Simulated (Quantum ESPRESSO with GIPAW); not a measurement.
# 19F shielding of BaF2 under strain

GIPAW runs (PBEsol, plane-wave PAW from pslibrary 1.0.0 recipes, cutoffs 55 and 330 Ry, one 5×5×3 mesh for all shielding runs; Quantum ESPRESSO with GIPAW, a patched development version; no spin-orbit coupling, no macroscopic shape term) on BaF2, space group P6_3/mmc before straining. The cell below is strained along the z axis of the cell given, with the other two held, and the atoms keep their fractional coordinates.

```
Ba F
1.0
     4.45539    0.00000    0.00000
    -2.22770    3.85848    0.00000
     0.00000    0.00000    6.21667
Ba F
2 4
Direct
  0.66667 0.33333 0.75000
  0.33333 0.66667 0.25000
  0.33333 0.66667 0.75000
  0.66667 0.33333 0.25000
  0.00000 0.00000 0.00000
  0.00000 0.00000 0.50000
```

The cell is a computed entry of the Materials Project; it need not be the form that is stable at ambient conditions.

The bonds are those of F(2) (atom 5; bound to Ba6). One row is withheld.

```tsv
strain (%)	mean bond (Å)	σ_iso Ba (ppm)	σ_iso F(1) (ppm)	σ_iso F(2) (ppm)	span F(2) (ppm)
-1.5	2.9934	5232.13	89.51	208.25	12.1
-1.125	2.9964	?	?	?	?
-0.75	2.9994	5240.23	89.89	209.58	14.4
0	3.0054	5247.99	90.21	210.92	16.6
+0.375	3.0084	5251.73	90.34	211.60	17.7
+0.75	3.0114	5255.44	90.46	212.29	18.7
+1.5	3.0175	5262.64	90.65	213.67	20.9
```

**Task.** Fit σ_iso of F(2) against strain, judge whether a straight line is enough, and predict the withheld row at -1.125 %.

1. With n = 6: Σx = 0.375, Σy = 1266.31, Σx² = 5.7656, Σxy = 89.512.

2. Slope b = (nΣxy − ΣxΣy)/(nΣx² − (Σx)²) = 1.81 ppm per %, intercept a = (Σy − bΣx)/n = 210.94 ppm.

3. Residuals (run less line), in the order of the table: +0.02, -0.00, -0.02, -0.02, -0.00, +0.02 ppm. They bend in one sense; the largest is 0.4 % of the range of σ, so a line serves for most purposes and a parabola takes up the rest: σ = 210.92 + 1.807 x + 0.017 x², with residuals of 0.01 ppm or less.

4. At -1.125 % (inside the fitted range) the line gives 208.91 ppm and the parabola 208.91 ppm.

5. The run gives:

```tsv
strain (%)	mean bond (Å)	σ_iso Ba (ppm)	σ_iso F(1) (ppm)	σ_iso F(2) (ppm)	span F(2) (ppm)
-1.125	2.9964	5236.20	89.71	208.92	13.2
```

Prediction less run: the line misses by -0.01 ppm, the parabola by -0.01 ppm. By the parabola, a strain of +1 % changes σ of F(2) by +1.82 ppm and one of −1 % by -1.79 ppm; the mean slope is +1.81 ppm per %, or 2.2 ppm for 0.01 Å of mean bond length. The shift moves the opposite way, scaled by the slope of a reference line. Over the table σ of Ba goes from 5232.13 to 5262.64 ppm. Over the table σ of F(1) goes from 89.51 to 90.65 ppm. Zero strain is the database's lattice, not this functional's rest cell, and neither cutoff nor mesh was tested for the slopes. The omitted shape term, common to all sites, changes with strain too. This build of gipaw.x prints that it is not audited and that its numbers are no references by themselves.

Measured cost of this study's runs, whether or not they are used above (PBEsol, BaF2, 6 atoms, k-mesh 5×5×3, cutoff 55 Ry), all on 4 MPI ranks of Arm Neoverse V1, shared host:

| program | run | runs | wall time |
| --- | --- | --- | --- |
| Quantum ESPRESSO's pw.x | SCF | 7 | 20 to 22 s each |
| Quantum ESPRESSO's gipaw.x | NMR shieldings | 7 | 2.1 to 2.2 min each |

Each time is that of one step. Some steps read the files of earlier runs, which need not all be listed here.

[Banner, clock, file and message-heading lines were taken out of the pw.x and gipaw.x logs.]

[Logs are printed without paths, hosts, clocks, repeated set-up lines and the standing remarks that a program may print on its own settings, such as how far it seeks lower states.]

[Hosts, paths, dates, database ids (printed as entryN), source tags and the programs' standing remarks are cut or masked in the printed files.]

[This study's Quantum ESPRESSO runs used a patched development version (8.0dev).]
